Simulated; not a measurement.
# Magnetic state of FeAgO2 from several starts

A self-consistent run ends on one state, which hangs on the start. Several orders of FeAgO2 are therefore started and their energies compared.

Calculated with an electronic-structure code; PBE with U = 4.5 eV on Fe d; plane-wave spin-polarised DFT, collinear, default PAW files, self-consistent single point.

In doubt: couplings from runs with rigid moments are approximate, which bears on exchange couplings and what follows from them.

### Step 1. Starting point

Symmetry: R-3m, No. 166, trigonal system. Conventional cell: a = 3.039 Å, b = 3.039 Å, c = 18.590 Å, α = 90.00°, β = 90.00°, γ = 120.00°. Nearest to Fe lie 6 O at 2.04 Å. Nearest to Ag lie 2 O at 2.07 Å. O has 3 Fe at 2.04 Å and 1 Ag at 2.07 Å nearest. Farther neighbours and most contacts between anions are not listed.

### Step 2. Start 1: ferro +

A self-consistent run from these starting moments shows which magnetic state they lead to.

All moments start parallel, the simplest order.

input.yaml reads:

```yaml
crystal:
  lattice:
    - [1.51955, 0.8773126015, 6.1966666667]
    - [-1.51955, 0.8773126015, 6.1966666667]
    - [0.0, -1.7546252031, 6.1966666667]
  atoms:
    - { symbol: Fe, position: [0.5, 0.5, 0.5], spin: 4.0 }
    - { symbol: Ag, position: [0.0, 0.0, 0.0] }
    - { symbol: O, position: [0.1112, 0.1112, 0.1112] }
    - { symbol: O, position: [0.8888, 0.8888, 0.8888] }
magnetization:
  spin_polarized: true
kpoints:
  mp_grid: { grid: [10, 10, 10] }
hamiltonian:
  xc: pbe
  hubbard: { sites: [{ species: Fe, l: d, u_eff: 4.5 }] }
scf:
  occupations: { method: fermi_dirac, width: 0.1 }
  lower_state_search: "off"
checkpoint:
  write: ground.run
  compress: false
  write_wavefunctions: false
  write_every: 100000
```

On the command line:

```console
$ dft run input.yaml --threads 2 --pin off --max-ram 5120MiB --backend cpu --events-out ev --progress --plain --runs-dir out
```

Numbers of over 12 decimals in the logs are rounded to 6 here.

The program printed:

```text
basis.fft_grid_basis auto: the FFT boxes are laid along the combinations [[1, 0, -1], [0, 1, -1], [0, 0, 1]] of the cell's own vectors, 3.039, 3.039 and 6.440 Å long. The dense box has 24×24×45 points. Along the cell's own vectors, as sized, it would have 45×45×45, 3.52 times as many. Of the 12 symmetry operations that the crystal satisfies within crystal.symmetry.tolerance (time reversal apart; of a slab, those that [...]
Fe: projections on atomic orbitals take those of the free atom [Ne] 3s2 3p6 3d6 4s2, of charge +0.00 (hamiltonian.pseudopotentials.projection_atoms); the dataset's partial waves leave at most 1.1e-6 of an orbital's norm unspanned inside its sphere
Ag: projections on atomic orbitals take those of the free atom [Ar 3d10] 4s2 4p6 4d10 5s1, of charge +0.00 (hamiltonian.pseudopotentials.projection_atoms); the dataset's partial waves leave at most 1.2e-5 of an orbital's norm unspanned inside its sphere
O: projections on atomic orbitals take those of the free atom [He] 2s2 2p4, of charge +0.00 (hamiltonian.pseudopotentials.projection_atoms); the dataset's partial waves leave at most 1.9e-8 of an orbital's norm unspanned inside its sphere
Engine: dft, aarch64-unknown-linux-gnu
Pseudopotentials: kind: paw
Pseudopotential: Fe, paw, valence charge 16, recommended cutoff 420 eV (normal), Fe.paw
Pseudopotential: Ag, paw, valence charge 19, recommended cutoff 420 eV (normal), Ag.paw
Pseudopotential: O, paw, valence charge 6, recommended cutoff 420 eV (normal), O.paw
Functional definition: PBE
  parameter kappa = 0.804
  parameter beta = 0.066725
  exchange = pbe_x(kappa = kappa, mu = beta*pi^2/3)
  correlation = pbe_c(beta = beta)
Crystal: 4 atoms, lattice volume = 49.565 Å³
Basis set: ecut = 420 eV, 951 PW (Γ), FFT grids on a1−a3, a2−a3, a3
Bands: 31, of which v1, the nominal top of the filled ones, is band 24 counted from 1 (23 counted from 0)
Symmetry: 12 space group operations
Space group: R-3m (ITA 166), of the structure as read, at distance tolerance 3.7e-5 Å
Magnetic group: BNS 166.97 (UNI 1327), of the structure as read, at distance tolerance 3.7e-5 Å
k-points: 116 of 1000
Non-local potential: Fe, projectors of the file, l = 0: 3, l = 1: 2, l = 2: 3, l = 3: 1
Non-local potential: Ag, projectors of the file, l = 0: 3, l = 1: 2, l = 2: 2, l = 3: 1
Non-local potential: O, projectors of the file, l = 0: 2, l = 1: 2, l = 2: 1
PAW form: soft (Blöchl's): semilocal exchange-correlation on the pseudo side does not see the compensation charge
PAW one-centre angular grid: Fe, 590 points (default); XC on 64 Gauss nodes
PAW one-centre angular grid: Ag, 590 points (default); XC on 64 Gauss nodes
PAW one-centre angular grid: O, 110 points (default); XC on 64 Gauss nodes
Initial density: superposition of atomic densities (chi_scale 0.1, normalization cell, long waves kept (reshape's long-wave potential 0.59 eV rms))
Starting moments: Σ|m| = 4 μB on 1 of 4 sites
Initial wavefunctions: pseudopotential atomic-orbital guess
Functional: x = pbe(κ = 0.804, μ = 0.219515), c = pbe(β = 0.066725)
SCF iter   1: F=—  HF=-13202.431611 eV  |F-HF|=—  |Δ(HF+E_count)|=         —  Δρ=5.91e-2 (↑5.73e-2 ↓5.91e-2)  dr2=2.31e0  dr2_m=1.15e0  M=4.932 μB ∫|m|=4.932 μB  β_m=0.30  ethr=3.10e-3  ⟨swp⟩=5.2  Hψ=24904  notcnv=0
preconditioner: auto → Kerker (q_TF=auto, 2.704 Å⁻¹)  [metal: Δε(μ)=0.052 eV  Ē_g=12.313 eV  σ=0.100 eV  W_gap=0.13  n_scr=16 (ndim 8)  ℏωp=29.4 eV  f_vac=0.000  D(μ)=0.57/eV (n_scr^D=2)]
spin=Collinear: Kerker preconditioning applied to the charge; magnetization (m = ρ↑ − ρ↓) channel mixes plain (no charge-response kernel on spin).
SCF iter   2: F=—  HF=-13202.441632 eV  |F-HF|=—  |Δ(HF+E_count)|=   1.00e-2  Δρ=4.74e-2 (↑4.01e-2 ↓4.74e-2)  dr2=1.46e0  dr2_m=7.10e-1  M=4.992 μB ∫|m|=4.992 μB  β_m=0.30  ethr=3.10e-3  ⟨swp⟩=2.0  Hψ=10349  notcnv=0  defer=112
preconditioner: auto → none  [insulator: Δε(μ)=0.369 eV  Ē_g=12.361 eV  σ=0.100 eV  W_gap=0.65  n_scr=16 (ndim 8)  ℏωp=29.4 eV  f_vac=0.001  D(μ)=0.07/eV (n_scr^D=0)  ε∞_Penn≈6.6]
SCF iter   3: F=—  HF=-13202.359655 eV  |F-HF|=—  |Δ(HF+E_count)|=   8.20e-2  Δρ=3.37e-2 (↑3.37e-2 ↓2.38e-2)  dr2=6.13e-1  dr2_m=2.25e-1  M=4.914 μB ∫|m|=4.914 μB  β_m=0.30  ethr=3.10e-3  ⟨swp⟩=3.2  Hψ=13420  notcnv=0  defer=116
SCF iter   4: F=—  HF=-13202.340721 eV  |F-HF|=—  |Δ(HF+E_count)|=   1.89e-2  Δρ=2.39e-2 (↑2.07e-2 ↓2.39e-2)  dr2=8.79e-2  dr2_m=2.12e-1  M=4.998 μB ∫|m|=4.998 μB  β_m=0.30  ethr=1.30e-3  ⟨swp⟩=2.4  Hψ=11388  notcnv=0  defer=180
Mixer restart at iter 4: flushing history
spin-set hold released at iteration 4 (the charge has settled, or the pull on large starting moments outlasts its swing): the magnetisation degrees of freedom join the quasi-Newton model from the next iteration; the mixer history was flushed
SCF iter   5: F=—  HF=-13202.367668 eV  |F-HF|=—  |Δ(HF+E_count)|=   2.69e-2  Δρ=1.62e-2 (↑1.62e-2 ↓1.44e-2)  dr2=2.84e-2  dr2_m=9.64e-2  M=4.996 μB ∫|m|=4.996 μB  β_m=0.50  ethr=1.87e-4  ⟨swp⟩=2.2  Hψ=10369  notcnv=0  defer=127
SCF iter   6: F=—  HF=-13202.453274 eV  |F-HF|=—  |Δ(HF+E_count)|=   8.56e-2  Δρ=1.74e-2 (↑5.08e-3 ↓1.74e-2)  dr2=2.41e-1  dr2_m=2.86e-2  M=5.000 μB ∫|m|=5.000 μB  β_m=0.39  ethr=6.05e-5  ⟨swp⟩=2.3  Hψ=14775  notcnv=0  defer=115
SCF iter   7: F=—  HF=-13202.413849 eV  |F-HF|=—  |Δ(HF+E_count)|=   3.94e-2  Δρ=2.24e-3 (↑5.83e-4 ↓2.24e-3)  dr2=1.21e-3  dr2_m=7.28e-4  M=4.999 μB ∫|m|=5.000 μB  β_m=0.43  ethr=6.05e-5  ⟨swp⟩=2.1  Hψ=14829  notcnv=0  defer=107
SCF iter   8: F=—  HF=-13202.414464 eV  |F-HF|=—  |Δ(HF+E_count)|=   6.15e-4  Δρ=8.23e-4 (↑8.23e-4 ↓7.64e-4)  dr2=3.99e-4  dr2_m=2.23e-4  M=4.999 μB ∫|m|=5.000 μB  β_m=0.46  ethr=2.58e-6  ⟨swp⟩=2.2  Hψ=11316  notcnv=0  defer=103
SCF iter   9: F=—  HF=-13202.414692 eV  |F-HF|=—  |Δ(HF+E_count)|=   2.28e-4  Δρ=8.85e-4 (↑2.69e-4 ↓8.85e-4)  dr2=2.11e-4  dr2_m=1.38e-4  M=4.999 μB ∫|m|=5.000 μB  β_m=0.57  ethr=8.48e-7  ⟨swp⟩=2.3  Hψ=10965  notcnv=0  defer=103
SCF iter  10: F=—  HF=-13202.414740 eV  |F-HF|=—  |Δ(HF+E_count)|=   4.80e-5  Δρ=2.80e-4 (↑1.50e-4 ↓2.80e-4)  dr2=2.95e-5  dr2_m=1.57e-5  M=4.999 μB ∫|m|=5.000 μB  β_m=0.62  ethr=4.49e-7  ⟨swp⟩=2.4  Hψ=11393  notcnv=0  defer=103
SCF iter  11: F=—  HF=-13202.414736 eV  |F-HF|=—  |Δ(HF+E_count)|=   4.74e-6  Δρ=7.35e-5 (↑7.35e-5 ↓5.85e-5)  dr2=3.53e-6  dr2_m=1.08e-6  M=4.999 μB ∫|m|=5.000 μB  β_m=0.62  ethr=6.27e-8  ⟨swp⟩=2.1  Hψ=11156  notcnv=0  defer=103
SCF iter  12: F=—  HF=-13202.414735 eV  |F-HF|=—  |Δ(HF+E_count)|=   2.21e-7  Δρ=2.27e-5 (↑7.50e-6 ↓2.27e-5)  dr2=2.95e-7  dr2_m=8.02e-8  M=4.999 μB ∫|m|=5.000 μB  β_m=0.74  ethr=7.52e-9  ⟨swp⟩=2.0  Hψ=10436  notcnv=0  defer=103
SCF iter  13: F=-13202.414735 eV  HF=-13202.414735 eV  |F-HF|=6.98e-9  |Δ(HF+E_count)|=   1.28e-8  Δρ=4.01e-6 (↑1.18e-6 ↓4.01e-6)  dr2=9.86e-9  dr2_m=1.67e-9  M=4.999 μB ∫|m|=5.000 μB  ethr=2.13e-10  ⟨swp⟩=2.4  Hψ=13749  notcnv=0
SCF 1 converged in 13 iterations: F = -13202.414735 eV  dr2 = 9.86e-9
  greatest PAW one-centre occupation: 1.002 electrons in one spin orbital (limit 2), on the Fe atom at site 0 (counted from 0), in its partial waves of l = 1
SCF converged after 13 iterations
Magnetization: 4.9993 μB (25.9997 up, 21.0003 down)
Absolute magnetization: 4.9998 μB (∫|ρ↑−ρ↓|, with the PAW one-centre terms)
Spin contamination: 0.0046 ħ² per cell (⟨S²⟩ above its minimum at these occupations)
Per-site moments (μB) at R_I (Å): [(3.950506, 0.839509), (0.038859, 0.852723), (0.285645, 0.839509), (0.285645, 0.839509)]
Free energy (F): -13202.414735 eV
Harris-Foulkes:  -13202.414735 eV  (|F-HF|=6.98e-9)
Internal energy: -13202.414190 eV  (E = F + TS)
E sigma→0 (E₀):  -13202.414463 eV
Entropy (-TS):   -0.000546 eV (-0.136 meV/atom)
Fermi energy:    12.322224 eV
--- Per-component energies (eV) ---
  E_band       = -650.904355
  E_kinetic    = 1210.910533
  E_local      = -5782.061467  (includes V_loc(G=0)·N_el)
  E_nonlocal   = 403.143150
  E_hartree    = 2438.061868
  E_xc         = -445.925914
  E_vxc        = -569.099314  (∫ρ·V_xc dr)
  E_hubbard    = 1.440164  (on-site DFT+U / exact-exchange correction)
  E_vhub       = -10.159118  (the Hubbard potential's part of the band-sum identity)
  E_paw        = -5584.735327  (= ΣΔE_a)
  E_vpaw       = -779.773413  (= ΣTr[D̂ρ^β])
  E_aug_tail   = 0.005674  (compensation charges beyond the density's cutoff)
  E_ewald      = -5443.252870
  E_smearing   = -0.000546  (= −TS)
  E_closure    = 0.000000  (closes the sum)
  Σ components = -13202.414735   (vs F -13202.414735, Δ=0.00e0)
Occupation matrices written to <dir>
```

Elapsed: 11 s, on 2 threads of Arm Neoverse V2, shared host; peak memory 0.57 GiB.

Site moment by atom:

| atom | site moment (μB) |
| --- | --- |
| Fe1 | 3.95 |
| Ag2 | 0.04 |
| O3 | 0.29 |
| O4 | 0.29 |

The run ends ferromagnetic, with moments up to 3.95 μB.

### Step 3. Order 2, typed as antiferro q=(0,0,1/2) +−

Wavevectors q are in fractions of the reciprocal vectors of the first cell as typed.

Opposed moments come next; the k mesh has the same density, so that energies compare.

This order needs a doubled cell of 8 atoms.

input.yaml, the sections that differ from step 2:

```yaml
crystal:
  lattice:
    - [1.51955, 0.8773126015, 6.1966666667]
    - [-1.51955, 0.8773126015, 6.1966666667]
    - [0.0, -3.5092504062, 12.3933333334]
  atoms:
    - { symbol: Fe, position: [0.5, 0.5, 0.25], spin: 4.0 }
    - { symbol: Fe, position: [0.5, 0.5, 0.75], spin: -4.0 }
    - { symbol: Ag, position: [0.0, 0.0, 0.0] }
    - { symbol: Ag, position: [0.0, 0.0, 0.5] }
    - { symbol: O, position: [0.1112, 0.1112, 0.0556] }
    - { symbol: O, position: [0.1112, 0.1112, 0.5556] }
    - { symbol: O, position: [0.8888, 0.8888, 0.4444] }
    - { symbol: O, position: [0.8888, 0.8888, 0.9444] }
kpoints:
  mp_grid: { grid: [10, 10, 5] }
# magnetization, hamiltonian, scf, checkpoint: as in step 2
```

The program printed:

```text
[...]
Crystal: 8 atoms, lattice volume = 99.131 Å³
Basis set: ecut = 420 eV, 1917 PW (Γ), FFT grids on a1−a2, a2, −a1−a2+a3
Bands: 62, of which v1, the nominal top of the filled ones, is band 47 counted from 1 (46 counted from 0)
Symmetry: 4 space group operations
[...]
k-points: 141 of 500
[...]
Starting moments: Σ|m| = 8 μB on 2 of 8 sites
Starting magnetic order: antiferromagnet; a translation exchanges its spin sublattices: spin-degenerate at every k-point
[...]
SCF iter   1: F=—  HF=-26405.098408 eV  |F-HF|=—  |Δ(HF+E_count)|=         —  Δρ=5.28e-2 (↑5.28e-2 ↓5.28e-2)  dr2=4.61e0  dr2_m=1.70e0  M=0.000 μB ∫|m|=8.715 μB  β_m=0.30  ethr=3.10e-3  ⟨swp⟩=5.1  Hψ=28530  notcnv=0  defer=84
[...]
spin=Collinear: Resta preconditioning applied to the charge; magnetization (m = ρ↑ − ρ↓) channel mixes plain (no charge-response kernel on spin).
SCF iter   2: F=—  HF=-26404.821458 eV  |F-HF|=—  |Δ(HF+E_count)|=   2.77e-1  Δρ=3.99e-2 (↑3.99e-2 ↓3.99e-2)  dr2=2.14e0  dr2_m=1.17e0  M=0.000 μB ∫|m|=8.953 μB  β_m=0.30  ethr=3.10e-3  ⟨swp⟩=2.0  Hψ=11391  notcnv=0  defer=572
[...]
SCF iter  12: F=-26404.883072 eV  HF=-26404.883072 eV  |F-HF|=3.65e-9  |Δ(HF+E_count)|=   8.18e-8  Δρ=1.17e-6 (↑1.17e-6 ↓1.17e-6)  dr2=4.43e-9  dr2_m=2.56e-10  M=0.000 μB ∫|m|=9.003 μB  ethr=1.06e-10  ⟨swp⟩=2.0  Hψ=15933  notcnv=0
SCF 1 converged in 12 iterations: F = -26404.883072 eV  dr2 = 4.43e-9
[...]
SCF converged after 12 iterations
Magnetization: 0.0000 μB (47.0000 up, 47.0000 down)
Absolute magnetization: 9.0143 μB (∫|ρ↑−ρ↓|, with the PAW one-centre terms)
[...]
Per-site moments (μB) at R_I (Å): [(3.927239, 0.839509), (-3.927239, 0.839509), (2.0601969312411191e-16, 0.852723), (-2.0563499089199038e-16, 0.852723), (0.086226, 0.839509), (-0.086226, 0.839509), (0.086226, 0.839509), (-0.086226, 0.839509)]
Free energy (F): -26404.883072 eV
[...]
Internal energy: -26404.882573 eV  (E = F + TS)
E sigma→0 (E₀):  -26404.882822 eV
Entropy (-TS):   -0.000500 eV (-0.062 meV/atom)
Fermi energy:    12.344875 eV
[...]
Occupation matrices written to <dir>
```

The job ended after 28 s (2 threads; peak memory 1.4 GiB).

Site moment by atom:

| atom | site moment (μB) |
| --- | --- |
| Fe1 | 3.93 |
| Fe2 | -3.93 |
| Ag3 | 0.00 |
| Ag4 | 0.00 |
| O5 | 0.09 |
| O6 | -0.09 |
| O7 | 0.09 |
| O8 | -0.09 |

The run ends antiferromagnetic, with moments up to 3.93 μB, 6.70 meV an atom below the first run in free energy.

### Step 4. Run 3 (antiferro q=(1/2,1/2,1/2) +−)

A self-consistent run from these starting moments shows which magnetic state they lead to.

The cell is doubled to 8 atoms to hold this order.

This run holds the same structure in another cell (a 6.440 → 12.881 Å, b 6.440 → 12.517 Å, c 12.881 → 12.517 Å, α 27.3 → 13.9°, β 27.3 → 13.6°, γ 27.3 → 13.6°).

input.yaml, the sections that differ from step 3:

```yaml
crystal:
  lattice:
    - [3.0391, 1.754625203, 12.3933333334]
    - [0.0, 1.754625203, 12.3933333334]
    - [1.51955, -0.8773126016, 12.3933333334]
  atoms:
    - { symbol: Fe, position: [0.75, 0.5, 0.5], spin: 4.0 }
    - { symbol: Fe, position: [0.25, 0.5, 0.5], spin: -4.0 }
    - { symbol: Ag, position: [0.0, 0.0, 0.0] }
    - { symbol: Ag, position: [0.5, 0.0, 0.0] }
    - { symbol: O, position: [0.9444, 0.1112, 0.1112] }
    - { symbol: O, position: [0.4444, 0.1112, 0.1112] }
    - { symbol: O, position: [0.5556, 0.8888, 0.8888] }
    - { symbol: O, position: [0.0556, 0.8888, 0.8888] }
kpoints:
  mp_grid: { grid: [5, 10, 10] }
# magnetization, hamiltonian, scf, checkpoint: as in step 3
```

The program printed:

```text
[...]
Crystal: 8 atoms, lattice volume = 99.131 Å³
Basis set: ecut = 420 eV, 1931 PW (Γ), FFT grids on a1−a3, a2−a3, a3
Bands: 62, of which v1, the nominal top of the filled ones, is band 47 counted from 1 (46 counted from 0)
[... 1 set-up line left out ...]
[...]
k-points: 58 of 500
[...]
Starting moments: Σ|m| = 8 μB on 2 of 8 sites
[...]
Free energy (F): -26404.843900 eV
[...]
Internal energy: -26404.843339 eV  (E = F + TS)
E sigma→0 (E₀):  -26404.843619 eV
Entropy (-TS):   -0.000562 eV (-0.070 meV/atom)
Fermi energy:    12.288145 eV
[...]
Occupation matrices written to <dir>
[key lines of the parts left out:]
SCF converged after 12 iterations
Magnetization: 0.0000 μB (47.0000 up, 47.0000 down)
```

Run time: 12 s. Hardware: 2 threads; peak memory 0.8 GiB; 24 s of CPU time.

Site moment by atom:

| atom | site moment (μB) |
| --- | --- |
| Fe1 | 3.95 |
| Fe2 | -3.95 |
| Ag3 | 0.00 |
| Ag4 | 0.00 |
| O5 | -0.28 |
| O6 | 0.28 |
| O7 | -0.28 |
| O8 | 0.28 |

The run ends antiferromagnetic, with moments up to 3.95 μB, 1.80 meV an atom below the first run in free energy.

### Step 5. Order 4, typed as antiferro q=(0,1/2,1/2) +−

This order needs a doubled cell of 8 atoms.

This run holds the same structure in another cell (a 12.881 → 6.440 Å, b 12.517 → 12.881 Å, α 13.9 → 13.6°, β 13.6 → 23.9°, γ 13.6 → 27.3°).

input.yaml, the sections that differ from step 4:

```yaml
crystal:
  lattice:
    - [1.51955, 0.8773126015, 6.1966666667]
    - [-3.0391, 1.754625203, 12.3933333334]
    - [-1.51955, -0.8773126016, 12.3933333334]
  atoms:
    - { symbol: Fe, position: [0.5, 0.0, 0.5], spin: 4.0 }
    - { symbol: Fe, position: [0.5, 0.5, 0.5], spin: -4.0 }
    - { symbol: Ag, position: [0.0, 0.0, 0.0] }
    - { symbol: Ag, position: [0.0, 0.5, 0.0] }
    - { symbol: O, position: [0.1112, 0.0, 0.1112] }
    - { symbol: O, position: [0.1112, 0.5, 0.1112] }
    - { symbol: O, position: [0.8888, 0.0, 0.8888] }
    - { symbol: O, position: [0.8888, 0.5, 0.8888] }
kpoints:
  mp_grid: { grid: [10, 5, 10] }
# magnetization, hamiltonian, scf, checkpoint: as in step 4
```

The program printed:

```text
[...]
Crystal: 8 atoms, lattice volume = 99.131 Å³
Basis set: ecut = 420 eV, 1925 PW (Γ), FFT grids on a1, a2−a3, −2a1+a3
Bands: 62, of which v1, the nominal top of the filled ones, is band 47 counted from 1 (46 counted from 0)
[... 1 set-up line left out ...]
[...]
k-points: 156 of 500
[...]
Starting moments: Σ|m| = 8 μB on 2 of 8 sites
[...]
Per-site moments (μB) at R_I (Å): [(3.926588, 0.839509), (-3.926588, 0.839509), (-0.00226911, 0.852723), (0.00226911, 0.852723), (-0.086405, 0.839509), (0.086405, 0.839509), (-0.086405, 0.839509), (0.086405, 0.839509)]
Free energy (F): -26404.886882 eV
[...]
Internal energy: -26404.886290 eV  (E = F + TS)
E sigma→0 (E₀):  -26404.886586 eV
Entropy (-TS):   -0.000592 eV (-0.074 meV/atom)
Fermi energy:    12.376814 eV
[...]
Occupation matrices written to <dir>
[key lines of the parts left out:]
SCF converged after 12 iterations
Magnetization: 0.0000 μB (47.0000 up, 47.0000 down)
```

The job ended after 32 s (2 threads; peak memory 1.5 GiB; 64 s of CPU time).

The run ends antiferromagnetic, with moments up to 3.93 μB, 7.18 meV an atom below the first run in free energy.

### Step 6. Energies of the orders

Lowest of the starts tried; no proof of the ground state. Ranking, by row:

| typed order | final state | order kept | energy over the lowest (meV an atom) | energy (meV a magnetic atom) | largest moment (μB) | net moment (μB a cell) | atoms |
| --- | --- | --- | --- | --- | --- | --- | --- |
| antiferro q=(0,1/2,1/2) +- | antiferromagnetic | yes | 0 | 0 | 3.927 | 0 | 8 |
| antiferro q=(0,0,1/2) +- | antiferromagnetic | yes | 0.476 | 1.905 | 3.927 | 0 | 8 |
| antiferro q=(1/2,1/2,1/2) +- | antiferromagnetic | yes | 5.373 | 21.49 | 3.947 | 0 | 8 |
| ferro + | ferromagnetic | yes | 7.176 | 28.71 | 3.951 | 4.999 | 4 |

### Step 7. Against a Heisenberg model

Couplings from a run on the lowest state (rigid moments), for some of the shells:

| pair | distance (Å) | mean J (meV) | range within the shell (meV) |
| --- | --- | --- | --- |
| Fe–Fe | 3.04 | -8.16 | 0.0074 |
| Fe–Fe | 5.26 | -0.777 | 0.0066 |
| Fe–Fe | 6.08 | -1.31 | 0.028 |
| Fe–Fe | 6.44 | -0.357 | 0.0069 |
| Fe–Fe | 7.12 | -0.0767 | 0.0072 |
| Fe–Fe | 7.74 | -0.121 | 0.017 |
| Fe–Fe | 8.04 | -0.0328 | 0.023 |
| Fe–Fe | 8.86 | -0.0753 | 0 |

With E = −Σ J e·e over ordered pairs, summed pair by pair out to 11.16 Å, the orders cost (meV a magnetic atom):

| typed order | self-consistent | from the couplings |
| --- | --- | --- |
| antiferro q=(0,1/2,1/2) +- | 0.0 | 0.0 |
| antiferro q=(0,0,1/2) +- | 1.9 | 1.8 |
| antiferro q=(1/2,1/2,1/2) +- | 21.5 | 67.3 |
| ferro + | 28.7 | 78.6 |

### Step 8. What came out

```
lowest state found                : antiferromagnetic (typed antiferro q=(0,1/2,1/2) +−)
largest site moment in that state : 3.93 μB
net moment a cell in that state   : 0 μB
next state                        : antiferromagnetic, 1.91 meV a magnetic atom higher
```

What this shows: Of the runs that finished, the antiferromagnetic state from the start «antiferro q=(0,1/2,1/2) +−» lies lowest, with moments up to 3.93 μB, 1.9 meV a magnetic atom below the next, another antiferromagnetic state. The two lowest states lie so close that the mesh, the functional or spin–orbit coupling could swap them. The moments on Fe change by no more than 1 % between the orders, so they keep their size. A coupling run on the lowest state with moments reads a negative rotation (-26 meV a cell at q = (0.00, 0.33, 0.00) of its cell, a point of a coarse mesh), so another order, collinear or not, may lie lower; for orders in the ranking the self-consistent energies outweigh this reading. The couplings rank the orders as the self-consistent runs do, but miss their sizes by more than the largest.

**Limits.** Only the starts of this study were tried; further patterns, canted and longer-period orders are not in the ranking. The cell is a database entry; whether it is the phase that this substance takes at low temperature was not checked, so the results belong to this structure alone. The program's own search for lower states was off in the run that this rests on.

[Logs and program files are shortened in this print: banners, set-up blocks, solver, clock and traceback lines can be left out without a mark of their own.]

[Logs are printed without paths, hosts, clocks, repeated set-up lines and the standing remarks that a program may print on its own settings, such as how far it seeks lower states.]

[Hosts, paths, dates, database ids (printed as entryN), source tags and the programs' standing remarks are cut or masked in the printed files.]

[Where a cell is said to come from a database of computed structures, the database is the Materials Project.]
